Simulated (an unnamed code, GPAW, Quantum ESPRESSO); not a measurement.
# Bands by layer and vacuum level of the (100) face of CsCl-type TiAl (slab Ti3Al2), part 6 of 6

Aim: the bands that angle-resolved photoemission would see on the (100) face of CsCl-type TiAl (slab Ti3Al2), and the vacuum level.

unnamed code, Quantum ESPRESSO 7.5 and GPAW 26.7.0; DFT, PBEsol, plane-wave PAW, default files, scalar-relativistic (the session's first sound run).

So far, work function, upper face (eV): step 2 (relaxing the atoms, PBEsol) 4.07; step 3 (layer-resolved bands, DOS and potential, PBEsol) 4.08; step 5 (Quantum ESPRESSO: planar potential) 4.11.

## 8. The same cell in GPAW

This step: DFT, PBEsol, PAW datasets of GPAW, plane waves, scalar-relativistic (GPAW 26.7.0).

GPAW, with its own PAW datasets and plane waves, is a further check on the main run's cell.

run.py reads:

```python
import json
import numpy as np
from ase import Atoms
from ase.parallel import paropen
from gpaw import GPAW, PW, FermiDirac, Mixer, MixerDif, setup_paths

setup_paths.insert(0, '.')
atoms = Atoms(['Ti', 'Al', 'Ti', 'Al', 'Ti'],
              cell=[[3.179064, 0.0, 0.0], [0.0, 3.179064, 0.0], [0.0, 0.0, 19.358128]],
              scaled_positions=[[1.0, 1.0, 0.65872], [0.5, 0.5, 0.58149], [1.0, 1.0, 0.5], [0.5, 0.5, 0.41851], [1.0, 1.0, 0.34128]],
              pbc=(True, True, True))
params = dict(mode=PW(420),
              xc='PBEsol',
              kpts={'size': (12, 12, 1), 'gamma': True},
              occupations=FermiDirac(0.05),
              nbands=-8,
              maxiter=200,
              txt='gs.txt',
              mixer=Mixer(0.05, 8, 80))
atoms.calc = calc = GPAW(**params)
atoms.get_potential_energy()
ef = calc.get_fermi_level()
nk, ns = len(calc.get_ibz_k_points()), calc.get_number_of_spins()
out = dict(free=atoms.get_potential_energy(force_consistent=True), ef=ef, nel=calc.get_number_of_electrons(), cell=atoms.cell[:], frac=atoms.get_scaled_positions(wrap=False),
           eig=[[calc.get_eigenvalues(k, s) for k in range(nk)] for s in range(ns)], forces=atoms.get_forces(apply_constraint=False))
out['v'] = calc.get_electrostatic_potential().mean(axis=(0, 1))
out['site_potential'] = calc.get_atomic_electrostatic_potentials()
dos = calc.dos(shift_fermi_level=False)
e = ef + np.arange(-30, 12, 0.05)
out['e'], out['dos'] = e - ef, dos.raw_dos(e, width=0.15)
kpts = [[0.5, 0.5, 0.0], [0.475, 0.475, 0.0], [0.45, 0.45, 0.0], [0.425, 0.425, 0.0], ..., [0.5, 0.464286, 0.0]]  # list cut here
bands = calc.fixed_density(kpts=kpts, symmetry='off', txt='bands.txt', convergence={'bands': -2})
out['band_e'] = [[bands.get_eigenvalues(k, s) for k in range(len(kpts))] for s in range(ns)]
bands.write('bands.gpw', mode='all')
with paropen('out.json', 'w') as f:
    json.dump(out, f, default=lambda a: a.tolist())
```

On the command line:

```console
gpaw-setup -f PBEsol Ti > setup.log
gpaw-setup -f PBEsol Al > setup.log
OMP_NUM_THREADS=1 mpirun -n 8 gpaw python run.py > run.log
```

Numbers of over 12 decimals in the logs are rounded to 6 here.

What it wrote:

```text
__  _  _
 | _ |_)|_||  |
 |__||  | ||/\| - 26.7.0

units:  Angstrom and eV
cores:  8
OpenMP: True

Versions:

Paths:

Git-hashes:

OMP_NUM_THREADS: 1

Environment variables:
  GPAW_CPUPY:          False
  GPAW_DEBUG:          False
  GPAW_MPI_BACKEND:    cgpaw
  GPAW_MPI_OPTIONS:    None
  GPAW_NO_C_EXTENSION: False
  GPAW_NO_GPU_MPI:     False
  GPAW_TRACE:          False
  GPAW_USE_GPUS:       False

Input parameters:
  mode=PW(ecut=420.0),
  kpts=MonkhorstPack(size=(12, 12, 1), gamma=True),
  maxiter=200,
  mixer=Pulay(name='pulay', nmaxold=8, beta=0.05, weight=80, sigma=0.015, g_ss=None),
  nbands=-8,
  occupations=Occupations(name='fermi-dirac', width=0.05, fixmagmom=False),
  xc=XC(name='PBEsol')

Diagonalizing LCAO Hamiltonian
Converting LCAO to pw mode
   .-------.
  /|       |
 * |       |
 | |       |
 | |       |
 | |       |
 | |       |
 | |       |
 | |       |
 | |       |
 Ti|       |
 | |  Al   |
 | |       |
 | |       |
 Ti|       |
 | |  Al   |
 | |       |
 | |       |
 Ti|       |
 | |       |
 | |       |
 | |       |
 | |       |
 | |       |
 | .-------.
 |/       /
 *-------*

Atoms  # Å, Bohr magnetons
|   | symbol |        x |        y |         z |    initial magnetic moments |
|---|--------|----------|----------|-----------|-----------------------------|
| 0 |     Ti | 3.179064 | 3.179064 | 12.751586 | ( 0.0000,  0.0000,  0.0000) |
| 1 |     Al | 1.589532 | 1.589532 | 11.256558 | ( 0.0000,  0.0000,  0.0000) |
| 2 |     Ti | 3.179064 | 3.179064 |  9.679064 | ( 0.0000,  0.0000,  0.0000) |
| 3 |     Al | 1.589532 | 1.589532 |  8.101570 | ( 0.0000,  0.0000,  0.0000) |
| 4 |     Ti | 3.179064 | 3.179064 |  6.606542 | ( 0.0000,  0.0000,  0.0000) |

Unit cell  # Å
| periodic |        x |        y |         z |   lengths |    angles |
|----------|----------|----------|-----------|-----------|-----------|
|      yes | 3.179064 | 0.000000 |  0.000000 |  3.179064 | 90.000000 |
|      yes | 0.000000 | 3.179064 |  0.000000 |  3.179064 | 90.000000 |
|      yes | 0.000000 | 0.000000 | 19.358128 | 19.358128 | 90.000000 |

Number of symmetries: 16
Symmetry operations  # r_c * U_cc + t_c -> r_c
|    | kind |            matrix            |
|----|------|------------------------------|
|  0 |  E   |  1, 0, 0,  0, 1, 0,  0, 0, 1 |
|  1 |  σ   |  1, 0, 0,  0, 1, 0,  0, 0,-1 |
|  2 |  σ   |  1, 0, 0,  0,-1, 0,  0, 0, 1 |
|  3 |  C2  |  1, 0, 0,  0,-1, 0,  0, 0,-1 |
|  4 |  σ   |  0, 1, 0,  1, 0, 0,  0, 0, 1 |
|  5 |  C2  |  0, 1, 0,  1, 0, 0,  0, 0,-1 |
|  6 |  C4  |  0, 1, 0, -1, 0, 0,  0, 0, 1 |
|  7 |  S4  |  0, 1, 0, -1, 0, 0,  0, 0,-1 |
|  8 |  C4  |  0,-1, 0,  1, 0, 0,  0, 0, 1 |
|  9 |  S4  |  0,-1, 0,  1, 0, 0,  0, 0,-1 |
| 10 |  σ   |  0,-1, 0, -1, 0, 0,  0, 0, 1 |
| 11 |  C2  |  0,-1, 0, -1, 0, 0,  0, 0,-1 |
| 12 |  σ   | -1, 0, 0,  0, 1, 0,  0, 0, 1 |
| 13 |  C2  | -1, 0, 0,  0, 1, 0,  0, 0,-1 |
| 14 |  C2  | -1, 0, 0,  0,-1, 0,  0, 0, 1 |
| 15 |  i   | -1, 0, 0,  0,-1, 0,  0, 0,-1 |

BZ-sampling:
  Number of BZ points: 144
  Number of IBZ points: 28

  Monkhorst-Pack size: [12, 12, 1]
  Monkhorst-Pack shift: [0.041667, 0.041667, 0.0]

K-points  # in reciprocal-cell coordinates
|     |                                coordinates |     weight |
|-----|--------------------------------------------|------------|
|   0 | ( -0.00000000,  -0.00000000,   0.00000000) | 0.00694444 |
|   1 | (  0.08333333,  -0.00000000,   0.00000000) | 0.02777778 |
|   2 | (  0.08333333,   0.08333333,   0.00000000) | 0.02777778 |
|   3 | (  0.16666667,  -0.00000000,   0.00000000) | 0.02777778 |
|   4 | (  0.16666667,   0.08333333,   0.00000000) | 0.05555556 |
|   5 | (  0.16666667,   0.16666667,   0.00000000) | 0.02777778 |
|   6 | (  0.25000000,  -0.00000000,   0.00000000) | 0.02777778 |
|   7 | (  0.25000000,   0.08333333,   0.00000000) | 0.05555556 |
|   8 | (  0.25000000,   0.16666667,   0.00000000) | 0.05555556 |
|   9 | (  0.25000000,   0.25000000,   0.00000000) | 0.02777778 |
| ... |                                            |            |
|  27 | (  0.50000000,   0.50000000,   0.00000000) | 0.00694444 |

Plane wave coefficients: 3856
Cutoff: 420.0 eV

Spin-components: 1 (collinear spins)
Bands:           29
Projectors:      28
Spin-degeneracy: 2
Datatype:        complex128

  Storage: CPU
  Wave functions: 49_798_336 bytes (6_224_792 per core)
  Projectors: 42_929_600 bytes (5_366_200 per core)

Parallelization:
  kpt:    4
  domain: 2
  band:   1

Density:
  Valence electrons: 42.0
  Components: 1
  Grid points: [16 16 96]
  Charge: 0.0  # |e|

Potential:
  Grid points: [16 16 96]

species:
  Ti:
    name:    Titanium
    Z:       22.0
    valence: 12
    core:    10
    charge:  0.0  # [|e|]
    compensation charges:
      type: gauss
      rc: 0.38  # [Å]
      lmax: 2
    cutoffs:
      filter: 2.23  # [Å]
      core: 1.02  # [Å]
    projectors
    | kind |    occ | energy [eV] | rcut [Å] |
    |------|--------|-------------|----------|
    |   3s |  2.000 |     -62.441 |    1.270 |
    |   4s |  2.000 |      -4.477 |    1.270 |
    |   3p |  6.000 |     -38.776 |    1.058 |
    |   4p |  0.000 |      -1.449 |    1.058 |
    |   3d |  2.000 |      -4.275 |    1.058 |
    |    d |        |      22.937 |    1.058 |

    Using partial waves for Ti as LCAO basis

  Al:
    name:    Aluminium
    Z:       13.0
    valence: 3
    core:    10
    charge:  0.0  # [|e|]
    compensation charges:
      type: gauss
      rc: 0.34  # [Å]
      lmax: 2
    cutoffs:
      filter: 1.91  # [Å]
      core: 2.36  # [Å]
    projectors
    | kind |    occ | energy [eV] | rcut [Å] |
    |------|--------|-------------|----------|
    |   3s |  2.000 |      -7.715 |    1.085 |
    |   3p |  1.000 |      -2.689 |    1.085 |
    |    s |        |      19.497 |    1.085 |
    |    p |        |      24.522 |    1.085 |
    |    d |        |       0.000 |    1.085 |

    Using partial waves for Al as LCAO basis

Reference energy: -82773.498397  # eV

eigensolver:
  PPCG
  Converge bands: occupied
  niter=2

density mixing:
  Pulay-Mixer
  Linear mixing parameters: 0.05
  Old densities: 8
  Fourier metric: weight=80, sigma=0.015

occupation numbers:
  Fermi-Dirac:
    width: 0.0500  # eV

poisson solver:
  ecut: 3360.0  # eV

xc functional:
  name: PBEsol with 2 nearest neighbor stencil

convergence criteria:
- Maximum [total energy] change in last 3 cyles: 0.0005 eV / valence electron
- Maximum integral of absolute [dens]ity change: 0.0001 electrons / valence electron
- Maximum integral of absolute [eigenst]ate change: 4e-08 eV^2 / valence electron
maximum number of iterations: 200

SCF iterations
|iter     |      energy | eigst |  dens |
|---------|-------------|-------|-------|
|iter:   1|  -30.555478 | +0.28 |       |
|iter:   2|  -28.932075 | -0.34 | -0.89 |
|iter:   3|  -28.385558 | -1.53 | -1.05 |
|iter:   4|  -27.637650 | -0.51 | -1.14 |
|iter:   5|  -27.614820 | -1.95 | -1.44 |
|iter:   6|  -27.581492 | -2.45 | -1.46 |
|iter:   7|  -27.573590 | -2.11 | -1.57 |
|iter:   8|  -27.573230c| -2.50 | -1.80 |
|iter:   9|  -27.577610c| -2.63 | -2.20 |
|iter:  10|  -27.569684c| -3.34 | -2.19 |
|iter:  11|  -27.567968c| -3.71 | -2.53 |
|iter:  12|  -27.568378c| -4.13 | -2.90 |
|iter:  13|  -27.568160c| -4.14 | -2.98 |
|iter:  14|  -27.568188c| -5.30 | -3.55 |
|iter:  15|  -27.568234c| -5.75 | -3.65 |
|iter:  16|  -27.568184c| -5.33 | -3.63 |
|iter:  17|  -27.568228c| -5.89 | -3.81 |
|iter:  18|  -27.568217c| -6.91 | -4.14c|
|iter:  19|  -27.568213c| -7.58c| -4.26c|

Converged in 19 steps
Energy contributions relative to reference atoms: (reference = -82773.498397)

Energy contributions:
  Kinetic:          22.175186
  Coulomb:         -16.633255
  Zero:             -0.059715
  External:          0.000000
  Xc:              -33.011208
  Entropy:          -0.078443
  Spinorbit:         0.000000
  ----------------------------
  Free energy:     -27.607435
  Extrapolated:    -27.568213

dipole moment: (-30.339155, -30.339155, -0.000008)  # |e|*Ang

Fermi level: 1.252
Eigenvalues  # (at kpt = [-0.000, -0.000, 0.000])
| band index |      eig [eV] | occ [0-2] |
|------------|---------------|-----------|
|          0 |       -55.659 |     2.000 |
|        ... |               |           |
|         12 |        -7.416 |     2.000 |
|         13 |        -5.932 |     2.000 |
|         14 |        -3.218 |     2.000 |
|         15 |        -1.115 |     2.000 |
|         16 |        -0.071 |     2.000 |
|         17 |        -0.006 |     2.000 |
|         18 |         0.445 |     2.000 |
|         19 |         0.773 |     2.000 |
|         20 |         1.300 |     0.549 |
|         21 |         1.301 |     0.543 |
|         22 |         1.589 |     0.002 |
|         23 |         1.589 |     0.002 |
|         24 |         2.239 |     0.000 |
|         25 |         2.239 |     0.000 |
|         26 |         3.027 |     0.000 |
|         27 |         3.027 |     0.000 |
|         28 |         3.120 |     0.000 |

No gap
No difference between direct/indirect transitions

Forces  # eV/Ang
|        x |        y |        z |
|----------|----------|----------|
| -0.00000 | -0.00000 |  0.03731 |  # Ti   0
|  0.00000 | -0.00000 | -0.02529 |  # Al   1
| -0.00000 | -0.00000 |  0.00000 |  # Ti   2
|  0.00000 | -0.00000 |  0.02529 |  # Al   3
| -0.00000 | -0.00000 | -0.03731 |  # Ti   4

  Init:     1.162  # ╸
  Forces:   0.137  #

Max RSS: 244.398  # MiB
```

This step gave:

| Item | Value |
| --- | --- |
| free energy | -27.61 eV |
| Fermi energy | 1.252 eV |
| work function, upper face | 4.084 eV |
| work function, lower face | 4.084 eV |
| DOS at the Fermi level | 9.555 states/eV/cell |

A(k,E), total over k along the path and E. Zero: Fermi level.

Ten even steps from '_' (0.0 eV⁻¹) to '@' (7.5 eV⁻¹), each cell a mean:
```
____________________________________________________________
____________________________________________________________
--::____________________________________________________..--
__::::________________......__________________________..::__
--::----..______::::::......::--==--..______....::::..==----
++++##%%@@##++******++==============++******++====++@@##++++
----------**%%**--::--++++++====--==++++++++++++**##++------
______..--====++****++======++********++**##**++==--..______
....::..________..::----------::..::--++==::--++--__..::....
..______..::--==++++============--::..__::==--..::--..____..
____..--====++==--..________..::::____....____..::::--::____
++****++++--..____..::::::::::::::--....__________..::==++++
**====--......____________________..--..__________..::--++**
..::__________....______________..........::::......::..::..
____..__________....__________....____..________......::____
....__..____________..........__________......::..::..__....
__....__..______________________________..::::::..........__
______..__..__________________________....::::::::..________
________..__....__________________....__....________________
__________..__....______________....__..____________________
____________..____..............____..______________________
______________..__________________..________________________
```
Columns: k along the path (Å⁻¹) from 0 to 3.37; rows upwards: E (eV) from -7.7 to 3.7.

Peaks of A(k,E) at the labelled points: for each region the eleven nearest the zero at most, each over 6 % of that point's highest, and the highest may be left out; weight and spread sum the levels within three half widths or 0.3 eV, so near peaks share levels. Peaks of the spectral function, the first 40 of 81 rows:

| point | weight on | E (eV) | A (1/eV) | weight near the peak | rms spread of levels (eV) |
| --- | --- | --- | --- | --- | --- |
| M | total | -4.5 | 3.238 | 1 | 0 |
| M | total | -2.92 | 9.091 | 3 | 0.032 |
| M | total | -2.42 | 7.723 | 3 | 0.074 |
| M | total | -0.98 | 3.318 | 1 | 0 |
| M | total | 0.4 | 3.963 | 1 | 0 |
| M | total | 0.7 | 6.966 | 2 | 0 |
| M | total | 1.2 | 6.697 | 2 | 0 |
| M | total | 2.32 | 3.842 | 2 | 0.108 |
| M | total | 2.52 | 3.817 | 2 | 0.108 |
| M | top | -4.5 | 0.529 | 0.159 | 0 |
| M | top | -2.92 | 3.362 | 1.126 | 0.033 |
| M | top | -2.42 | 2.859 | 1.13 | 0.075 |
| M | top | -0.98 | 1.131 | 0.339 | 0 |
| M | top | 0.4 | 1.735 | 0.462 | 0 |
| M | top | 0.7 | 2.39 | 0.673 | 0 |
| M | top | 1.2 | 2.399 | 0.717 | 0 |
| M | top | 2.32 | 1.348 | 0.664 | 0.108 |
| M | top | 2.52 | 1.205 | 0.664 | 0.108 |
| M | middle | -4.5 | 2.18 | 0.683 | 0 |
| M | middle | -2.9 | 2.445 | 0.748 | 0.015 |
| M | middle | -2.42 | 2.006 | 0.74 | 0.07 |
| M | middle | -0.98 | 1.056 | 0.321 | 0 |
| M | middle | 0.7 | 2.186 | 0.653 | 0 |
| M | middle | 1.2 | 1.899 | 0.566 | 0 |
| M | middle | 2.34 | 1.147 | 0.671 | 0.107 |
| M | middle | 2.54 | 1.407 | 0.671 | 0.107 |
| Γ | total | -7.18 | 3.191 | 1 | 0 |
| Γ | total | -4.46 | 3.187 | 1 | 0 |
| Γ | total | -2.36 | 3.28 | 1 | 0 |
| Γ | total | -1.28 | 6.019 | 2 | 0.032 |
| Γ | total | -0.8 | 3.885 | 1 | 0 |
| Γ | total | -0.48 | 3.913 | 1 | 0 |
| Γ | total | 0.06 | 7.291 | 4 | 0.144 |
| Γ | total | 0.34 | 7.297 | 4 | 0.144 |
| Γ | total | 0.98 | 6.641 | 2 | 0 |
| Γ | total | 1.78 | 3.347 | 1 | 0 |
| Γ | top | -7.18 | 1.378 | 0.432 | 0 |
| Γ | top | -4.46 | 1.038 | 0.325 | 0 |
| Γ | top | -2.36 | 1.356 | 0.416 | 0 |
| Γ | top | -1.3 | 1.631 | 0.522 | 0.032 |

The planar mean, electrostatic potential oscillates, so the rows of the table below give means over windows of 1.41 Å about each position, cut where the curve ends. Its maxima inside the range that stand out by 2 % of the span (Å: eV): 7.5: -5.59, 8.9: -4.89, 10.5: -4.89, 11.9: -5.59. Its minima: 6.7: -14.0, 8.1: -10.2, 9.7: -14.1, 11.3: -10.2, 12.7: -14.0.

From the Fermi level. Table of planar mean, electrostatic potential by z; means over each step:

z (Å), planar mean, electrostatic potential (eV) and a bar from the least value:
```
     0.70        4.1 ##############################
     2.11        4.1 ##############################
     3.52        4.0 ##############################
     4.93        2.6 ###########################
     6.34       -8.5 #
     7.75       -7.8 ##
     9.16       -8.8 
    10.57       -7.7 ###
    11.98       -8.5 #
    13.39       -5.1 #########
    14.80        3.4 ############################
    16.21        4.0 ##############################
    17.62        4.1 ##############################
    19.03        4.1 ##############################
```

The DOS has structure finer than the step of the table below, so its rows give means over 0.25 eV, whole bins alone (the curve runs from -9.95 to 0.55 eV). Peaks (eV: height): -2.050: 4.43, -1.250: 4.93, -0.050: 10.7, 0.350: 9.58.

The DOS by E, zero at the Fermi level; means over each step:

| E (eV) | DOS (states/eV/cell) |
| --- | --- |
| -9.25 | 0 |
| -9.00 | 0.00325 |
| -8.75 | 0.117 |
| -8.50 | 0.352 |
| -8.25 | 0.463 |
| -8.00 | 0.351 |
| -7.75 | 0.524 |
| -7.50 | 0.436 |
| -7.25 | 0.526 |
| -7.00 | 1.06 |
| -6.75 | 1.03 |
| -6.50 | 0.851 |
| -6.25 | 1.33 |
| -6.00 | 1.15 |
| -5.75 | 1.37 |
| -5.50 | 1.23 |
| -5.25 | 1.51 |
| -5.00 | 1.09 |
| -4.75 | 1.12 |
| -4.50 | 0.901 |
| -4.25 | 0.960 |
| -4.00 | 1.22 |
| -3.75 | 1.14 |
| -3.50 | 1.09 |
| -3.25 | 1.56 |
| -3.00 | 2.60 |
| -2.75 | 3.03 |
| -2.50 | 2.76 |
| -2.25 | 3.88 |
| -2.00 | 4.27 |
| -1.75 | 2.84 |
| -1.50 | 2.88 |
| -1.25 | 4.69 |
| -1.00 | 4.20 |
| -0.75 | 3.26 |
| -0.50 | 3.23 |
| -0.25 | 7.47 |
| 0.00 | 9.28 |
| 0.25 | 8.52 |

Levels are drawn here with a half width of 0.1 eV, so heights of A(k,E) don't compare between steps with other widths.

## 9. Cross-check between programs

Each program ran the same cell and functional with its own potentials and basis. Levels are from each run's zero of energy.

| quantity | unnamed code | QE | GPAW |
| --- | --- | --- | --- |
| work function, upper face (eV) | 4.08 | 4.11 | 4.08 |
| level at M (eV) | -2.27 | -2.28 | -2.27 |
| level at M (eV) | -0.98 | -0.96 | -0.98 |
| level at M (eV) | 0.40 | 0.41 | 0.40 |
| level at M (eV) | 0.70 | 0.70 | 0.70 |
| level at Γ (eV) | -0.48 | -0.48 | -0.48 |
| level at Γ (eV) | 0.05 | 0.05 | 0.05 |
| level at Γ (eV) | 0.05 | 0.05 | 0.05 |
| level at Γ (eV) | 0.34 | 0.33 | 0.34 |
| level at X (eV) | -0.27 | -0.27 | -0.27 |
| level at X (eV) | -0.09 | -0.09 | -0.09 |
| level at X (eV) | 0.18 | 0.17 | 0.18 |
| level at X (eV) | 0.31 | 0.31 | 0.32 |

## 10. Results

```json
{"work function": "4.08 eV", "states held at the top": "0.05 eV at Γ (49 % on each face); 0.05 eV at Γ (50 % on each face); -0.09 eV at X (49 % on each face); 0.72 eV at X (50 % on each face)", "Ti 3d centre of the filled part above −10 eV, from the plotted curve, layer 3": "-1.75 eV", "Ti 3d centre of the filled part above −10 eV, from the plotted curve, layer 1": "-1.15 eV"}
```

In words: The Fermi level of the (100) face of CsCl-type TiAl (slab Ti3Al2) lies 4.08 eV below the vacuum. 6 levels of weight over 0.3 between −3.0 and 0.9 eV at the labelled points keep to the outer layers (over 36 % in the top region, under 6 % in the middle), as surface states do (in so thin a slab a quantum-well level with a node in the middle can look the same); of these the nearest to the zero is at 0.05 eV (Γ), an empty state that only inverse or two-photon photoemission would see. At 21.2 eV the valence spectrum has its highest listed peaks within 10.1 eV at 0.1 eV (Ti 3d), 1.1 eV (Ti 3d) and 2.0 eV (Ti 3d). At 1486.7 eV the valence spectrum has its highest listed peaks within 10.1 eV at 0.1 eV (Ti 3d), 1.1 eV (Ti 3d), 2.0 eV (mixed, Ti 3d leading), 5.2 eV (Al 3s) and 5.7 eV (Al 3s). The shell named is the one with most of the intensity, cross sections included, not always the one with most states there. In the main run, from 1486.7 eV towards hard X-rays the Ti 4s share grows by 23 points, as its cross section falls more slowly with photon energy than those of the shells it gains on. The plane-wave programs agree on the work function, upper face to 0.03 eV. Over the 12 levels in this table, those of QE differ from the unnamed code's by 0.005 eV on average and 0.014 eV at most, matching each to the nearest level within 0.3 eV. Over the 12 levels in this table, those of GPAW differ from the unnamed code's by 0.002 eV on average and 0.004 eV at most, matching each to the nearest level within 0.3 eV. The structure comes from a computed Materials Project entry, not from a measurement. Small or evenly spaced maxima in the DOS and spectra can be ripples of the k-mesh or the slab's few quantum-well levels. The slab's own atoms span 6.1 Å, so bulk bands appear as a few quantum-well levels, and states of the two faces can mix.

[Logs are printed without paths, hosts, clocks, repeated set-up lines and the standing remarks that a program may print on its own settings, such as how far it seeks lower states.]

[Hosts, paths, dates, database ids (printed as entryN), source tags and the programs' standing remarks are cut or masked in the printed files.]

[Maps of the electrostatic potential energy from the unnamed code leave out the sawtooth potential of an applied field or a dipole correction, so their vacuum need not be flat; work functions include it.]
